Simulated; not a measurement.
**Angle-resolved view of bilayer HfBrN**

Wanted: the bands by layer, the work function or ionisation potential, and valence spectra of bilayer HfBrN.

Method: DFT, PBEsol, plane-wave PAW, default files, scalar-relativistic, in the first sound run; inputs show where later runs differ.

Report form: the programs' logs are mostly left out.

## (1) The structure

Symmetry: Pmmn, No. 59, orthorhombic system. The conventional cell has a = 3.561 Å, b = 4.117 Å, c = 8.644 Å, α = 90.00°, β = 90.00°, γ = 90.00°. Nearest to Hf lie 4 N at 2.12 to 2.16 Å and 2 Br at 2.73 Å. Br has 2 Hf at 2.73 Å nearest. N has 4 Hf at 2.12 to 2.16 Å nearest. Farther neighbours and most contacts between anions are not listed.

## (2) The crystal that the slab is cut from

The crystal itself, as given and without relaxation, is the reference for what the surface changes.

The input, input.yaml:

```yaml
crystal:
  lattice:
    - [3.5609, 0.0, 0.0]
    - [0.0, 4.1165, 0.0]
    - [0.0, 0.0, 8.644]
  atoms:
    - { symbol: Hf, position: [0.5, 0.0, 0.9] }
    - { symbol: Hf, position: [0.0, 0.5, 0.1] }
    - { symbol: Br, position: [0.0, 0.0, 0.6607] }
    - { symbol: Br, position: [0.5, 0.5, 0.3393] }
    - { symbol: "N", position: [0.0, 0.0, 0.041] }
    - { symbol: "N", position: [0.5, 0.5, 0.959] }
kpoints:
  mp_grid: { grid: [6, 6, 4] }
scf:
  occupations: { method: fermi_dirac, width: 0.02 }
  n_extra_bands: 4
hamiltonian:
  xc: pbesol
  pseudopotentials: { kind: paw }
output:
  forces: true
  stress: true
```

Command:

```sh
$ dft run input.yaml --threads 4 --pin off --max-ram 14336MiB --backend cpu --events-out ev --progress --plain --runs-dir out
```

Elapsed: 4.3 s, on 4 threads of Intel Xeon at 2.70GHz, shared host; peak memory 0.59 GiB.

Numbers from this step:

```
free energy         : -37436.2154 eV
Fermi energy        : 9.582 eV
gap by band count   : 1.993 eV
symmetry operations : 8
pressure            : -1.941 GPa
```

The largest force, 0.51 eV/Å, shows that the atoms would still move at this level, mesh and basis. At -1.9 GPa the cell is away from the equilibrium volume of this level: left free, it would shrink.

## (3) Relaxing the atoms

System of this step: HfBrN. The cell holds 12 atoms: 4 Br, 4 Hf and 4 N. Its edges and angles: a = 3.561 Å, b = 4.117 Å, c = 29.510 Å, α = 90.0°, β = 90.0°, γ = 90.0°. It derives from HfBrN. How the cell was made: sheets cut from a layered crystal; 2 sheets. Regions: L1, 1 atom (1 Br); L2, 1 atom (1 Hf); L3, 1 atom (1 N); mid, 2 atoms (2 Br); rest, 7 atoms (3 N, 3 Hf and 1 Br). Vacuum lies along c.

Levels and vacuum steps follow bond lengths, so the atoms are relaxed first. A dispersion term is on, which sets the spacing of the sheets.

The input, input.yaml:

```yaml
crystal:
  lattice:
    - [3.5609, 0.0, 0.0]
    - [0.0, 4.1165, 0.0]
    - [0.0, 0.0, 29.5098184]
  atoms:
    - { symbol: Br, position: [0.5, 0.5, 0.745847301] }
    - { symbol: Hf, position: [0.0, 0.5, 0.675751675] }
    - { symbol: "N", position: [0.0, 0.0, 0.658469427] }
    - { symbol: "N", position: [0.5, 0.5, 0.634450031] }
    - { symbol: Hf, position: [0.5, 0.0, 0.617167783] }
    - { symbol: Br, position: [0.0, 0.0, 0.547072157] }
    - { symbol: Br, position: [0.5, 0.5, 0.452927843] }
    - { symbol: Hf, position: [0.0, 0.5, 0.382832217] }
    - { symbol: "N", position: [0.0, 0.0, 0.365549969] }
    - { symbol: "N", position: [0.5, 0.5, 0.341530573] }
    - { symbol: Hf, position: [0.5, 0.0, 0.324248325] }
    - { symbol: Br, position: [0.0, 0.0, 0.254152699] }
kpoints:
  mp_grid: { grid: [6, 6, 1] }
scf:
  occupations: { method: fermi_dirac, width: 0.02 }
  n_extra_bands: 11
hamiltonian:
  xc: pbesol
  pseudopotentials: { kind: paw }
  dispersion: d3bj
output:
  forces: true
  write_potential: true
  volumetric_format: []
relax:
  f_tol: 0.03
  max_steps: 45
  cell: { fix: [c, alpha, beta] }
```

The job ended after 66 s (4 threads; peak memory 1.4 GiB).

Relaxation path:

| step | energy less that of the first step (eV) | largest force component (eV/Å) | pressure (GPa) | volume (Å³) |
| --- | --- | --- | --- | --- |
| 1 | 0.0000 | 0.5193 | -2.03 | 432.57 |
| 2 | -0.1266 | 0.1634 | 0.64 | 420.49 |
| 3 | -0.1365 | 0.0413 | 0.04 | 424.65 |
| 4 | -0.1373 | 0.0389 | -0.05 | 424.25 |
| 5 | -0.1376 | 0.0023 | 0.01 | 424.36 |
| 6* | -0.1319 | 0.0026 | -0.01 | 424.36 |

Relaxation steps marked * repeat the geometry before them on a plane-wave basis chosen anew for their cell, so energy and pressure can jump there.

Forces are held to the 8 operations that the run works with; a distortion that breaks them can't arise in this run.

| cell as run | before | after | change |
| --- | --- | --- | --- |
| a (Å) | 3.561 | 3.522 | -1.1 % |
| b (Å) | 4.117 | 4.083 | -0.8 % |

The atoms that moved most (Å, along periodic axes as changes of fractional coordinates times the final cell, across vacuum about the mean position):

| atom | dx | dy | dz | length |
| --- | --- | --- | --- | --- |
| N10 | 0.000 | 0.000 | 0.209 | 0.209 |
| N3 | 0.000 | 0.000 | -0.209 | 0.209 |
| Br1 | 0.000 | 0.000 | -0.182 | 0.182 |
| Br12 | 0.000 | 0.000 | 0.182 | 0.182 |
| Hf11 | 0.000 | 0.000 | 0.174 | 0.174 |
| Hf2 | 0.000 | 0.000 | -0.174 | 0.174 |
| Hf5 | 0.000 | 0.000 | -0.162 | 0.162 |
| Hf8 | 0.000 | 0.000 | 0.162 | 0.162 |

The relaxed structure:

```cif
data_structure
_symmetry_space_group_name_H-M 'P 1'
_symmetry_Int_Tables_number 1
_cell_length_a 3.5217
_cell_length_b 4.0833
_cell_length_c 29.5098
_cell_angle_alpha 90.000
_cell_angle_beta 90.000
_cell_angle_gamma 90.000
_cell_volume 424.36
loop_
_atom_site_label
_atom_site_type_symbol
_atom_site_fract_x
_atom_site_fract_y
_atom_site_fract_z
_atom_site_occupancy
Br1 Br 0.50000 0.50000 0.73968 1
Hf2 Hf 0.00000 0.50000 0.66984 1
N3 N 0.00000 0.00000 0.65139 1
N4 N 0.50000 0.50000 0.63010 1
Hf5 Hf 0.50000 0.00000 0.61167 1
Br6 Br 0.00000 0.00000 0.54214 1
Br7 Br 0.50000 0.50000 0.45786 1
Hf8 Hf 0.00000 0.50000 0.38833 1
N9 N 0.00000 0.00000 0.36990 1
N10 N 0.50000 0.50000 0.34861 1
Hf11 Hf 0.50000 0.00000 0.33016 1
Br12 Br 0.00000 0.00000 0.26032 1
```

A gap read on the k-mesh alone can miss the band edges.

This step gave:

- free energy: -74875.0680 eV
- Fermi energy: 3.695 eV
- pressure: -0.01354 GPa
- gap on the k-mesh: 2.030 eV
- ionisation potential, upper face: 6.031 eV
- upper vacuum level less the lowest empty level (Kohn–Sham affinity): 4.001 eV
- ionisation potential, lower face: 6.031 eV

The relaxation ends with a largest force component of 0.0026 eV/Å.

## (4) Layer-resolved bands, DOS and potential

This is the main run. States are solved along the surface zone's path and weighed by where they lie along the normal, since photoemission sees the top layers.

The input, input.yaml:

```yaml
crystal:
  lattice:
    - [3.5217393685, 0.0, 0.0]
    - [0.0, 4.083295421, 0.0]
    - [0.0, 0.0, 29.5098184]
  atoms:
    - { symbol: Br, position: [0.5, 0.5, 0.7396776409] }
    - { symbol: Hf, position: [0.0, 0.5, 0.6698385971] }
    - { symbol: "N", position: [0.0, 0.0, 0.6513913967] }
    - { symbol: "N", position: [0.5, 0.5, 0.6300976549] }
    - { symbol: Hf, position: [0.5, 0.0, 0.6116688078] }
    - { symbol: Br, position: [0.0, 0.0, 0.542135445] }
    - { symbol: Br, position: [0.5, 0.5, 0.457864555] }
    - { symbol: Hf, position: [0.0, 0.5, 0.3883311922] }
    - { symbol: "N", position: [0.0, 0.0, 0.3699023451] }
    - { symbol: "N", position: [0.5, 0.5, 0.3486086033] }
    - { symbol: Hf, position: [0.5, 0.0, 0.3301614029] }
    - { symbol: Br, position: [0.0, 0.0, 0.2603223591] }
kpoints:
  mp_grid: { grid: [8, 6, 1] }
scf:
  occupations: { method: fermi_dirac, width: 0.02 }
  n_extra_bands: 14
hamiltonian:
  xc: pbesol
  pseudopotentials: { kind: paw }
output:
  forces: true
  write_potential: true
  volumetric_format: []
  dos:
    projected: true
    de: 0.05
    e_range: [-30, 12]
    method: { smearing: { sigma: 0.12, scheme: gaussian } }
  eigenstates:
    kpoints:
      - [0.5, 0.0, 0.0]
      - [0.45, 0.0, 0.0]
      - [0.4, 0.0, 0.0]
      - [0.35, 0.0, 0.0]
      - [0.3, 0.0, 0.0]
      - [0.25, 0.0, 0.0]
      # [... 28 more points ...]
      - [0.5, 0.125, 0.0]
      - [0.5, 0.0625, 0.0]
    e_range: [-8.0, 6.0]
    unfold:
      supercell_matrix: [[1, 0, 0], [0, 1, 0], [0, 0, 1]]
      layers:
        axis: 3
        edges: [0.124775, 0.359255, 0.401066, 0.598934, 0.640744, 0.875224]
```

The job ended after 35 s (4 threads; peak memory 1.7 GiB; 2.2 min of CPU time).

This step gave:

| Quantity | Value |
| --- | --- |
| free energy | -74872.4491 eV |
| zero of energy | valence-band maximum |
| share of occupied states in no projected shell | 0.003 of the occupied states in the window |

A(k,E), total over k along the path and E. Zero: valence-band maximum.

Ten even steps from '_' (0.1 eV⁻¹) to '@' (12.5 eV⁻¹), each cell a mean:
```
----==========++==----------::::::--======--................::==--::::::--
****++++==------::::::::::....::========--::::........______..::--++**##**
++====--::::::----::....::--====::::..::::------======++**++====--++##++++
____..::----....::::------++++======--==================--========--______
____________..::..______::..______......__________________________________
________________..::::::__________________________________________________
__________________________________________________________________________
__________________________________________________________________________
__________________________________________________________________________
________________..::::::..________________________________________________
____________..::::::::::::::..________________________________..::::..____
**++++++======--::::::::--==++++======--........____________--==::--++****
========++++++++++++++++====--======--==**======++****++++++----====----==
....::--====++##**++++++====--::::::::::::++++========++++====--..........
++++==--..::==--------====++====--::::::--==++==::--++**####**++========++
####++======..............::--==**++======--==##@@%%++------==++++++**####
::--==##%%**++++++++++++++++++++**##%%##**++++==--================++==--::
----==--::----::..............::::--++++++==::..______............::------
....________..::::..............::::......::--==--..________..::==--::....
______________________..........________________::--==----====::__________
________________________________________________________..________________
__________________________________________________________________________
```
Columns: k along the path (Å⁻¹) from 0 to 3.32; rows upwards: E (eV) from -6.69 to 4.99.

A(k,E), top over k along the path and E. Zero: valence-band maximum.

Values in eV⁻¹, 12 rows by 16 columns, each cell a mean:
```
1.58 1.66 1.40 1.36 1.20 1.00 0.85 1.26 1.28 0.73 0.41 0.39 0.33 0.84 1.15 1.39
1.18 0.99 0.83 0.86 0.79 1.11 1.56 1.00 1.01 1.33 1.36 1.54 1.65 1.45 1.52 1.37
0.09 0.13 0.33 0.49 0.51 0.59 0.29 0.48 0.46 0.32 0.38 0.26 0.18 0.32 0.18 0.09
0.04 0.05 0.05 0.11 0.30 0.11 0.06 0.06 0.05 0.05 0.05 0.05 0.05 0.05 0.05 0.04
0.05 0.05 0.06 0.08 0.16 0.10 0.06 0.05 0.05 0.04 0.04 0.04 0.04 0.05 0.06 0.05
0.17 0.17 0.24 0.58 0.80 0.70 0.22 0.15 0.12 0.08 0.08 0.08 0.08 0.24 0.45 0.19
1.70 1.69 1.58 1.28 1.14 1.14 1.46 1.31 1.28 0.88 0.91 0.89 0.87 1.13 1.36 1.70
0.84 1.01 1.43 1.90 1.75 1.77 1.39 0.99 1.08 1.82 1.30 1.64 1.99 1.39 0.87 0.82
2.06 1.84 1.33 0.67 0.69 0.87 1.44 1.92 1.63 1.53 2.37 1.95 1.41 1.56 1.84 2.07
0.99 1.09 1.22 1.11 0.96 0.91 0.90 1.23 1.64 1.26 0.40 0.40 0.60 0.70 0.97 0.96
0.13 0.09 0.10 0.32 0.44 0.46 0.47 0.29 0.15 0.33 0.81 0.85 0.83 0.83 0.39 0.15
0.04 0.03 0.03 0.04 0.04 0.05 0.05 0.04 0.04 0.05 0.06 0.11 0.15 0.08 0.04 0.04
```
Columns: k along the path (Å⁻¹) from 0 to 3.32; rows upwards: E (eV) from -6.69 to 4.99.

A(k,E), middle over k along the path and E. Zero: valence-band maximum.

Values in eV⁻¹, 12 rows by 16 columns, each cell a mean:
```
1.34 1.41 1.15 1.07 0.93 0.80 0.72 0.96 1.01 0.62 0.34 0.35 0.32 0.72 0.97 1.21
0.76 0.64 0.62 0.85 0.83 1.12 1.30 0.90 0.92 1.18 1.19 1.29 1.33 1.14 1.12 0.90
0.07 0.09 0.15 0.23 0.39 0.36 0.27 0.48 0.44 0.29 0.34 0.23 0.16 0.27 0.15 0.07
0.04 0.04 0.04 0.06 0.13 0.07 0.06 0.06 0.06 0.05 0.05 0.05 0.05 0.05 0.04 0.04
0.05 0.05 0.05 0.06 0.08 0.07 0.06 0.06 0.06 0.05 0.04 0.04 0.04 0.04 0.05 0.05
0.17 0.18 0.23 0.33 0.55 0.45 0.26 0.21 0.17 0.11 0.09 0.08 0.07 0.12 0.18 0.16
1.85 1.90 1.62 1.71 2.02 2.14 2.24 2.33 2.23 1.26 1.07 0.84 0.68 0.78 1.49 1.82
1.08 1.00 1.71 2.65 2.22 1.85 1.23 0.96 1.12 2.23 1.29 1.62 1.92 1.98 1.39 1.17
1.33 1.37 1.45 0.54 0.51 0.83 1.42 1.44 1.31 1.25 2.69 2.25 1.88 1.56 1.38 1.33
1.45 1.60 1.08 0.67 0.56 0.61 0.77 1.09 1.31 1.21 0.79 1.09 1.27 1.21 1.20 1.35
0.29 0.14 0.13 0.34 0.39 0.36 0.32 0.24 0.15 0.21 0.34 0.40 0.44 0.57 0.52 0.34
0.05 0.04 0.03 0.04 0.04 0.04 0.04 0.04 0.04 0.04 0.05 0.07 0.09 0.06 0.05 0.05
```
Columns: k along the path (Å⁻¹) from 0 to 3.32; rows upwards: E (eV) from -6.69 to 4.99.

Peaks of A(k,E) at the labelled points: for each region the eleven nearest the zero at most, each over 6 % of that point's highest, and the highest may be left out; weight and spread sum the levels within three half widths or 0.3 eV, so near peaks share levels. Peaks of the spectral function, the first 40 of 96 rows:

| point | weight on | E (eV) | A (1/eV) | weight near the peak | rms spread of levels (eV) |
| --- | --- | --- | --- | --- | --- |
| X | total | -4.57 | 6.339 | 4 | 0.099 |
| X | total | -4.45 | 6.408 | 4 | 0.099 |
| X | total | -3.23 | 12.84 | 10 | 0.247 |
| X | total | -2.77 | 8.011 | 8 | 0.251 |
| X | total | -1.35 | 15.81 | 8 | 0.048 |
| X | total | 3.99 | 14.73 | 8 | 0.077 |
| X | total | 4.55 | 9.472 | 4 | 0.021 |
| X | top | -4.41 | 1.94 | 0.948 | 0.07 |
| X | top | -3.23 | 3.235 | 2.739 | 0.264 |
| X | top | -2.79 | 2.199 | 1.997 | 0.236 |
| X | top | -1.31 | 3.768 | 2.001 | 0.057 |
| X | top | 4.01 | 3.658 | 1.987 | 0.077 |
| X | top | 4.57 | 2.389 | 1.011 | 0.02 |
| X | middle | -4.61 | 3.49 | 1.677 | 0.047 |
| X | middle | -3.53 | 1.518 | 1.096 | 0.146 |
| X | middle | -3.31 | 1.646 | 1.096 | 0.146 |
| X | middle | -2.65 | 2.709 | 1.386 | 0.073 |
| X | middle | -1.35 | 4.594 | 2.145 | 0.01 |
| X | middle | 3.99 | 2.16 | 1.158 | 0.078 |
| X | middle | 4.55 | 2.49 | 1.106 | 0.02 |
| Γ | total | -5.07 | 3.759 | 2 | 0.07 |
| Γ | total | -3.87 | 10.17 | 6 | 0.093 |
| Γ | total | -2.31 | 9.24 | 6 | 0.137 |
| Γ | total | -1.83 | 8.335 | 7 | 0.288 |
| Γ | total | -0.67 | 4.344 | 2 | 0.063 |
| Γ | total | -0.01 | 4.688 | 2 | 0.008 |
| Γ | total | 2.03 | 4.509 | 2 | 0 |
| Γ | total | 3.07 | 5.037 | 4 | 0.197 |
| Γ | total | 3.45 | 5.09 | 4 | 0.197 |
| Γ | total | 4.47 | 5.913 | 4 | 0.2 |
| Γ | top | -5.05 | 0.916 | 0.483 | 0.07 |
| Γ | top | -3.87 | 2.538 | 1.496 | 0.093 |
| Γ | top | -2.31 | 2.375 | 1.401 | 0.125 |
| Γ | top | -1.85 | 2.623 | 1.745 | 0.254 |
| Γ | top | -1.45 | 1.207 | 1.605 | 0.234 |
| Γ | top | -0.69 | 1.121 | 0.516 | 0.063 |
| Γ | top | -0.01 | 1.172 | 0.5 | 0.008 |
| Γ | top | 2.03 | 1.127 | 0.499 | 0 |
| Γ | top | 3.07 | 1.259 | 1.005 | 0.197 |
| Γ | top | 3.45 | 1.293 | 1.005 | 0.197 |

The DOS has structure finer than the step of the table below, so its rows give means over 1 eV, whole bins alone (the curve runs from -16.8 to 4.99 eV). Peaks (eV: height): total -11.2: 200; Hf 4f -11.2: 199; Br 4p -3.8: 6.25, -2.9: 7.14, -1.9: 10.7; N 2p -5.1: 3.43, -3.8: 9.42, -1.2: 5.65, -0.6: 3.80; Hf 5d 3.2: 10.3, 3.6: 9.03, 4.0: 10.3, 4.5: 8.00.

* holds the states left over by the projection beside any projected weight of its own. Table of DOS by E, zero at the valence-band maximum; means over each step; 7 of 9 lines; values in states/eV/cell:

| E (eV) | total | Hf 4f | Br 4p | N 2p | Hf 5d | N 2s | Hf 6s |
| --- | --- | --- | --- | --- | --- | --- | --- |
| -16 | 0 | 0 | 0 | 0 | 0 | 0 | 0 |
| -15 | 2.75 | 0.00541 | 0.0128 | 0.00711 | 0.0978 | 0.133 | 0.383 |
| -14 | 6.87 | 0.0531 | 0.0235 | 0.0160 | 0.579 | 0.878 | 0.394 |
| -13 | 6.36 | 0.491 | 0.00423 | 0.0247 | 1.15 | 4.08 | 0.251 |
| -12 | 0.105 | 0.0839 | 3.5e-5 | 2.6e-4 | 0.00298 | 0.0163 | 1.3e-4 |
| -11 | 55.9 | 55.2 | 0.0135 | 0.122 | 0.134 | 0.331 | 0.0450 |
| -10 | 0 | 0 | 0 | 0 | 0 | 0 | 0 |
| -9 | 0 | 0 | 0 | 0 | 0 | 0 | 0 |
| -8 | 0 | 0 | 0 | 0 | 0 | 0 | 0 |
| -7 | 0 | 0 | 0 | 0 | 0 | 0 | 0 |
| -6 | 0.120 | 5.6e-4 | 0.0112 | 0.0592 | 0.0321 | 1.1e-4 | 0.0151 |
| -5 | 4.50 | 0.0163 | 0.777 | 2.01 | 1.13 | 0.0358 | 0.430 |
| -4 | 12.2 | 0.0191 | 3.95 | 4.48 | 3.07 | 0.0843 | 0.245 |
| -3 | 11.1 | 0.0211 | 5.43 | 2.91 | 2.27 | 0.0617 | 0.146 |
| -2 | 12.5 | 0.0288 | 8.05 | 2.87 | 1.22 | 0.0693 | 0.0980 |
| -1 | 7.29 | 0.0348 | 2.88 | 3.66 | 0.475 | 0.0458 | 0.0559 |
| 0 | 0.327 | 0.00257 | 0.0217 | 0.260 | 0.0307 | 0.00281 | 6.6e-4 |
| 1 | 0 | 0 | 0 | 0 | 0 | 0 | 0 |
| 2 | 0.187 | 2.1e-4 | 0.00114 | 0.0171 | 0.166 | 2.4e-5 | 2.4e-5 |
| 3 | 6.64 | 0.00459 | 0.378 | 0.795 | 4.89 | 0.0657 | 0.184 |
| 4 | 10.0 | 0.00447 | 0.708 | 0.901 | 7.50 | 0.0321 | 0.337 |

Sums over each group's atoms; a table of it gives point samples, which can step over narrow peaks. DOS of the group against E, zero at the valence-band maximum; 7 of 16 lines; values in states/eV:

| E (eV) | other layers: Hf 4f | layer 2: Hf 4f | other layers: N 2p | middle: Br 4p | other layers: Hf 5d | layer 1: Br 4p | other layers: Br 4p |
| --- | --- | --- | --- | --- | --- | --- | --- |
| -16 | 0 | 0 | 0 | 0 | 0 | 0 | 0 |
| -15 | 0.00230 | 6.7e-4 | 0.00159 | 0.00303 | 0.0153 | 4.4e-4 | 4.4e-4 |
| -14 | 0.0195 | 0.00711 | 0.00427 | 0.00387 | 0.214 | 0.00216 | 0.00216 |
| -13 | 0.555 | 0.186 | 0.0249 | 0.00335 | 1.09 | 0.00145 | 0.00145 |
| -12 | 0 | 0 | 0 | 0 | 0 | 0 | 0 |
| -11 | 53.0 | 17.2 | 0.122 | 0.0110 | 0.283 | 0.00495 | 0.00495 |
| -10 | 0 | 0 | 0 | 0 | 0 | 0 | 0 |
| -9 | 0 | 0 | 0 | 0 | 0 | 0 | 0 |
| -8 | 0 | 0 | 0 | 0 | 0 | 0 | 0 |
| -7 | 0 | 0 | 0 | 0 | 0 | 0 | 0 |
| -6 | 0 | 0 | 9.6e-6 | 0 | 0 | 0 | 0 |
| -5 | 0.0168 | 0.00567 | 2.19 | 0.436 | 1.21 | 0.154 | 0.154 |
| -4 | 0.0137 | 0.00426 | 4.12 | 3.03 | 2.74 | 0.745 | 0.745 |
| -3 | 0.0153 | 0.00467 | 1.72 | 3.19 | 1.61 | 1.83 | 1.83 |
| -2 | 0.0194 | 0.00714 | 2.10 | 4.07 | 0.969 | 2.75 | 2.75 |
| -1 | 0.0197 | 0.00646 | 2.18 | 0.852 | 0.238 | 0.417 | 0.417 |
| 0 | 0.00161 | 5.4e-4 | 0.166 | 0.00461 | 0.0139 | 0.00225 | 0.00225 |
| 1 | 0 | 0 | 0 | 0 | 0 | 0 | 0 |
| 2 | 0 | 0 | 0 | 0 | 0.199 | 0 | 0 |
| 3 | 0.00341 | 0.00116 | 0.552 | 0.153 | 3.59 | 0.0758 | 0.0758 |
| 4 | 0.00358 | 0.00117 | 0.718 | 0.396 | 6.78 | 0.207 | 0.207 |

(Part 1 of 3 ends here.)

[Logs are printed without paths, hosts, clocks, repeated set-up lines and the standing remarks that a program may print on its own settings, such as how far it seeks lower states.]

[Hosts, paths, dates, database ids (printed as entryN), source tags and the programs' standing remarks are cut or masked in the printed files.]

[Maps of the electrostatic potential energy from the program leave out the sawtooth potential of an applied field or a dipole correction, so their vacuum need not be flat; work functions include it.]
